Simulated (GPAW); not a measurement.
```xyz
4
Lattice="3.819 0.000 0.000 -1.909 3.307 0.000 0.000 0.000 6.654" Properties=species:S:1:pos:R:3 pbc="T T T" subject="BaO (P6_3/mmc): G0W0 with GPAW, start to end" method="DFT, LDA, plane waves, PAW (and 1 further level or step)" program="GPAW 26.7.0" settings_of_one_run="cutoff 600 eV, GPAW PAW setups 1.2.1 data release, 3×3×2 k-mesh, nbands 396" cost="3 runs, 85 s in all on 4 MPI ranks of Arm Neoverse V2, shared host (the runs of this entry)" notes="The cell and positions are those that the Materials Project relaxed with its own functionals (PBE, PBE+U or r2SCAN), kept fixed. This is not the form that BaO usually takes at ambient conditions. Limits: no spin-orbit coupling. Only 2 of the mesh’s irreducible points were corrected, so a valley elsewhere could overtake. Bands and cutoff are finite, so the gap is not at the basis limit. The miss can reach some tenths of an eV and take either sign; the mesh is an error of its own. The 3×3×2 mesh is coarse for this cell, which bears on the long-range parts of exchange and screening." lda_gap="2.30 eV, indirect" g0w0_gap_on_the_mesh="3.68 eV" g0w0_gap_over_the_zone_rigid_shift="3.42 eV" gw_settings="3×3×2 mesh, 179 bands, screening to 96 eV, Godby-Needs plasmon pole" known_limits="not at the basis limit; no spin-orbit coupling; coarse k mesh"
Ba    0.000    2.205    1.664
Ba    1.909    1.102    4.991
O     0.000    0.000    3.327
O     0.000    0.000    0.000
```

[Paths, hosts, dates, memory and timing lines, banners, echoed tables and standing remarks are left out of the program output.]

[Logs are printed without paths, hosts, clocks, repeated set-up lines and the standing remarks that a program may print on its own settings, such as how far it seeks lower states.]

[Runs of the session that timed out or met a known fault of the program may be left out.]

[Hosts, paths, dates, database ids (printed as entryN), source tags and the programs' standing remarks are cut or masked in the printed files.]
